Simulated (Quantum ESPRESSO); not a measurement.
# PRu: which magnetic order is lowest

A self-consistent run ends on one state, which hangs on the start. Several orders of PRu are started in Quantum ESPRESSO and their energies compared.

Main program and level: Quantum ESPRESSO 7.5; LDA; plane waves with GBRV 1.5 LDA potentials, no spin-orbit coupling.

### 1. Set-up

It takes space group Pnma (No. 62, orthorhombic). Conventional cell: a = 5.533 Å, b = 3.185 Å, c = 6.131 Å, α = 90.00°, β = 90.00°, γ = 90.00°. Nearest to P lie 6 Ru at 2.33 to 2.55 Å. Nearest to Ru lie 6 P at 2.33 to 2.55 Å. Farther neighbours are not listed.

Coordinates:

```cif
data_structure
_symmetry_space_group_name_H-M 'P 1'
_symmetry_Int_Tables_number 1
_cell_length_a 5.5334
_cell_length_b 3.1849
_cell_length_c 6.1313
_cell_angle_alpha 90.000
_cell_angle_beta 90.000
_cell_angle_gamma 90.000
_cell_volume 108.05
loop_
_atom_site_label
_atom_site_type_symbol
_atom_site_fract_x
_atom_site_fract_y
_atom_site_fract_z
_atom_site_occupancy
P1 P 0.68971 0.25000 0.06586 1
P2 P 0.31029 0.75000 0.93414 1
P3 P 0.18971 0.25000 0.43414 1
P4 P 0.81029 0.75000 0.56586 1
Ru5 Ru 0.48606 0.25000 0.70712 1
Ru6 Ru 0.51394 0.75000 0.29288 1
Ru7 Ru 0.98606 0.25000 0.79288 1
Ru8 Ru 0.01394 0.75000 0.20712 1
```

The cell comes from Materials Project 2023-11-01, a database of computed structures, and need not be the stable phase.

### 2. Run 1 (ferro ++++)

The signs are those of the starting moments on the seeded atoms, the atoms that are given a moment.

File pw.in:

```
&CONTROL
  calculation = 'scf'
  prefix = 'pwscf'
  outdir = './tmp'
  pseudo_dir = './pseudo'
  disk_io = 'nowf'
/
&SYSTEM
  ibrav = 0
  nat = 8
  ntyp = 2
  ecutwfc = 40
  ecutrho = 280
  nbnd = 58
  occupations = 'smearing'
  smearing = 'fd'
  degauss = 0.00734986
  nspin = 2
  starting_magnetization(1) = 0
  starting_magnetization(2) = 0.0938
/
&ELECTRONS
  conv_thr = 1.6d-08
  electron_maxstep = 150
  mixing_beta = 0.3
/
ATOMIC_SPECIES
P      30.9738 p_lda_v1.5.uspp.F.UPF
Ru    101.0700 ru_lda_v1.2.uspp.F.UPF
CELL_PARAMETERS angstrom
   5.5333869869    0.0000000000    0.0000000000
   0.0000000000    3.1849343500    0.0000000000
   0.0000000000    0.0000000000    6.1312627877
ATOMIC_POSITIONS crystal
P       0.6897115700    0.2500000000    0.0658552800
P       0.3102884300    0.7500000000    0.9341447200
P       0.1897115700    0.2500000000    0.4341447200
P       0.8102884300    0.7500000000    0.5658552800
Ru      0.4860591900    0.2500000000    0.7071238800
Ru      0.5139408100    0.7500000000    0.2928761200
Ru      0.9860591900    0.2500000000    0.7928761200
Ru      0.0139408100    0.7500000000    0.2071238800
K_POINTS automatic
6 8 4 0 0 0
```

On the command line:

```console
OMP_NUM_THREADS=1 mpirun -n 4 pw.x -nk 4 -in pw.in > pw.out
```

The program printed:

```text
Program PWSCF v.7.5 starts

     Message from routine setup:
     using ibrav=0 with symmetry is DISCOURAGED, use correct ibrav instead

     K-points division:     npool     =       4
     Subspace diagonalization in iterative solution of the eigenvalue problem:

     G-vector sticks info
     --------------------
     sticks:   dense  smooth     PW     G-vecs:    dense   smooth      PW
     Sum        1399     799    247                57675    24917    4227

     Using Slab Decomposition

     bravais-lattice index     =            0
     lattice parameter (alat)  =      10.4566  a.u.
     unit-cell volume          =     729.1856 (a.u.)^3
     number of atoms/cell      =            8
     number of atomic types    =            2
     number of electrons       =        84.00
     number of Kohn-Sham states=           58
     kinetic-energy cutoff     =      40.0000  Ry
     charge density cutoff     =     280.0000  Ry
     scf convergence threshold =      1.6E-08
     mixing beta               =       0.3000
     number of iterations used =            8  plain     mixing
     Exchange-correlation= SLA  PZ   NOGX NOGC
                           (   1   1   0   0   0   0   0)

     celldm(1)=  10.456586  celldm(2)=   0.000000  celldm(3)=   0.000000
     celldm(4)=   0.000000  celldm(5)=   0.000000  celldm(6)=   0.000000

     crystal axes: (cart. coord. in units of alat)
               a(1) = (   1.000000   0.000000   0.000000 )
               a(2) = (   0.000000   0.575585   0.000000 )
               a(3) = (   0.000000   0.000000   1.108049 )

     reciprocal axes: (cart. coord. in units 2 pi/alat)
               b(1) = (  1.000000  0.000000  0.000000 )
               b(2) = (  0.000000  1.737363  0.000000 )
               b(3) = (  0.000000  0.000000  0.902487 )

     PseudoPot. # 1 for P  read from file:
     p_lda_v1.5.uspp.F.UPF
     Pseudo is Ultrasoft + core correction, Zval =  5.0
     Generated by new atomic code, or converted to UPF format
     Using radial grid of  903 points,  6 beta functions with:
                l(1) =   0
                l(2) =   0
                l(3) =   1
                l(4) =   1
                l(5) =   2
                l(6) =   2
     Q(r) pseudized with  8 coefficients,  rinner =    1.300   1.300   1.300
                                                       1.300   1.300

     PseudoPot. # 2 for Ru read from file:
     ru_lda_v1.2.uspp.F.UPF
     Pseudo is Ultrasoft + core correction, Zval = 16.0
     Generated by new atomic code, or converted to UPF format
     Using radial grid of  967 points,  6 beta functions with:
                l(1) =   0
                l(2) =   0
                l(3) =   1
                l(4) =   1
                l(5) =   2
                l(6) =   2
     Q(r) pseudized with  8 coefficients,  rinner =    1.300   1.300   1.300
                                                       1.300   1.300

     atomic species   valence    mass     pseudopotential
     P                 5.00    30.97380     P ( 1.00)
     Ru               16.00   101.07000     Ru( 1.00)

     Starting magnetic structure
     atomic species   magnetization
     P               0.000
     Ru              0.094

      8 Sym. Ops., with inversion, found ( 6 have fractional translation)

   Cartesian axes

     site n.     atom                  positions (alat units)
         1        P      tau(   1) = (   0.6897116   0.1438962   0.0729709  )
         2        P      tau(   2) = (   0.3102884   0.4316887   1.0350779  )
         3        P      tau(   3) = (   0.1897116   0.1438962   0.4810535  )
         4        P      tau(   4) = (   0.8102884   0.4316887   0.6269953  )
         5        Ru     tau(   5) = (   0.4860592   0.1438962   0.7835278  )
         6        Ru     tau(   6) = (   0.5139408   0.4316887   0.3245210  )
         7        Ru     tau(   7) = (   0.9860592   0.1438962   0.8785454  )
         8        Ru     tau(   8) = (   0.0139408   0.4316887   0.2295034  )

     number of k points=    60  Fermi-Dirac smearing, width (Ry)=  0.0073
                       cart. coord. in units 2pi/alat
        k(    1) = (   0.0000000   0.0000000   0.0000000), wk =   0.0052083
        k(    2) = (   0.0000000   0.0000000   0.2256218), wk =   0.0104167
        k(    3) = (   0.0000000   0.0000000  -0.4512437), wk =   0.0052083
        k(    4) = (   0.0000000   0.2171704   0.0000000), wk =   0.0104167
        k(    5) = (   0.0000000   0.2171704   0.2256218), wk =   0.0208333
        [... 55 further k-points ...]

     Dense  grid:    57675 G-vectors     FFT dimensions: (  60,  36,  64)

     Smooth grid:    24917 G-vectors     FFT dimensions: (  48,  30,  48)

     Generating pointlists ...
     new r_m :   0.1735 (alat units)  1.8147 (a.u.) for type    1
     new r_m :   0.1735 (alat units)  1.8147 (a.u.) for type    2

     Initial potential from superposition of free atoms

     starting charge      79.9994, renormalised to      84.0000

     negative rho (up, down):  1.543E-01 1.277E-01
     Starting wfcs are   68 randomized atomic wfcs

     Self-consistent Calculation

     iteration #  1     ecut=    40.00 Ry     beta= 0.30
     Davidson diagonalization with overlap
     ethr =  1.00E-02,  avg # of iterations =  4.8

     negative rho (up, down):  1.496E-01 1.318E-01

     total energy              =    -838.94945554 Ry
     estimated scf accuracy    <       6.55402890 Ry

     total magnetization       =     1.62 Bohr mag/cell
     absolute magnetization    =     1.93 Bohr mag/cell

     iteration #  2     ecut=    40.00 Ry     beta= 0.30
     Davidson diagonalization with overlap
     ethr =  7.80E-03,  avg # of iterations =  2.0

     negative rho (up, down):  1.466E-01 1.335E-01

     total energy              =    -840.29937401 Ry
     estimated scf accuracy    <       0.72728469 Ry

     total magnetization       =     1.04 Bohr mag/cell
     absolute magnetization    =     1.53 Bohr mag/cell

     iteration #  3     ecut=    40.00 Ry     beta= 0.30
     Davidson diagonalization with overlap
     ethr =  8.66E-04,  avg # of iterations =  1.2

     negative rho (up, down):  1.419E-01 1.375E-01

     total energy              =    -840.35652122 Ry
     estimated scf accuracy    <       0.10801988 Ry

     total magnetization       =     1.01 Bohr mag/cell
     absolute magnetization    =     1.44 Bohr mag/cell

     [... further iterations left out ...]

     iteration # 10     ecut=    40.00 Ry     beta= 0.30
     Davidson diagonalization with overlap
     ethr =  2.75E-08,  avg # of iterations =  4.1

     negative rho (up, down):  1.392E-01 1.392E-01

     total energy              =    -840.37930931 Ry
     estimated scf accuracy    <       0.00000353 Ry

     total magnetization       =     0.00 Bohr mag/cell
     absolute magnetization    =     0.01 Bohr mag/cell

     iteration # 11     ecut=    40.00 Ry     beta= 0.30
     Davidson diagonalization with overlap
     ethr =  4.20E-09,  avg # of iterations =  3.9

     negative rho (up, down):  1.392E-01 1.392E-01

     total energy              =    -840.37931046 Ry
     estimated scf accuracy    <       0.00000282 Ry

     total magnetization       =     0.01 Bohr mag/cell
     absolute magnetization    =     0.01 Bohr mag/cell

     iteration # 12     ecut=    40.00 Ry     beta= 0.30
     Davidson diagonalization with overlap
     ethr =  3.35E-09,  avg # of iterations =  2.0

     negative rho (up, down):  1.392E-01 1.392E-01

     total energy              =    -840.37931300 Ry
     estimated scf accuracy    <       0.00000002 Ry

     total magnetization       =    -0.00 Bohr mag/cell
     absolute magnetization    =     0.00 Bohr mag/cell

     iteration # 13     ecut=    40.00 Ry     beta= 0.30
     Davidson diagonalization with overlap
     ethr =  2.69E-11,  avg # of iterations =  6.1

     negative rho (up, down):  1.392E-01 1.392E-01

     Magnetic moment per site  (integrated on atomic sphere of radius R)
     atom   1 (R=0.174)  charge=  2.8159  magn=  0.0000
     atom   2 (R=0.174)  charge=  2.8159  magn=  0.0000
     atom   3 (R=0.174)  charge=  2.8159  magn=  0.0000
     atom   4 (R=0.174)  charge=  2.8159  magn=  0.0000
     atom   5 (R=0.174)  charge= 12.9586  magn=  0.0001
     atom   6 (R=0.174)  charge= 12.9586  magn=  0.0001
     atom   7 (R=0.174)  charge= 12.9586  magn=  0.0001
     atom   8 (R=0.174)  charge= 12.9586  magn=  0.0001

     End of self-consistent calculation

     Number of k-points >= 100: set verbosity='high' to print the bands.

     the Fermi energy is    17.7802 ev

!    total energy              =    -840.37931305 Ry
     estimated scf accuracy    <          8.6E-09 Ry
     smearing contrib. (-TS)   =      -0.01041549 Ry
     internal energy E=F+TS    =    -840.36889756 Ry

     The total energy is F=E-TS. E is the sum of the following terms:
     one-electron contribution =    -240.81725300 Ry
     hartree contribution      =     171.45053699 Ry
     xc contribution           =    -127.73321281 Ry
     ewald contribution        =    -643.26896874 Ry

     total magnetization       =     0.00 Bohr mag/cell
     absolute magnetization    =     0.00 Bohr mag/cell

     convergence has been achieved in  13 iterations

=------------------------------------------------------------------------------=
   JOB DONE.
=------------------------------------------------------------------------------=
```

It took 2.3 min on 4 MPI ranks of Arm Neoverse V2, shared host; peak memory 0.74 GiB.

Spin moment in the atom's sphere by atom:

| atom | spin moment in the atom's sphere (μB) |
| --- | --- |
| P1 | 0.0000 |
| P2 | 0.0000 |
| P3 | 0.0000 |
| P4 | 0.0000 |
| Ru5 | 0.0001 |
| Ru6 | 0.0001 |
| Ru7 | 0.0001 |
| Ru8 | 0.0001 |

Read from the output:

```yaml
smearing_term_ts: 0.1417 eV
magnetization: 0 μB
absolute_magnetization: 0 μB
final_state: non-magnetic
```

[end of part 1 of 2]

[Logs and program files are shortened in this print: banners, set-up blocks, solver, clock and traceback lines can be left out without a mark of their own.]

[Logs are printed without paths, hosts, clocks, repeated set-up lines and the standing remarks that a program may print on its own settings, such as how far it seeks lower states.]

[Hosts, paths, dates, database ids (printed as entryN), source tags and the programs' standing remarks are cut or masked in the printed files.]

[Where a cell is said to come from a database of computed structures, the database is the Materials Project.]
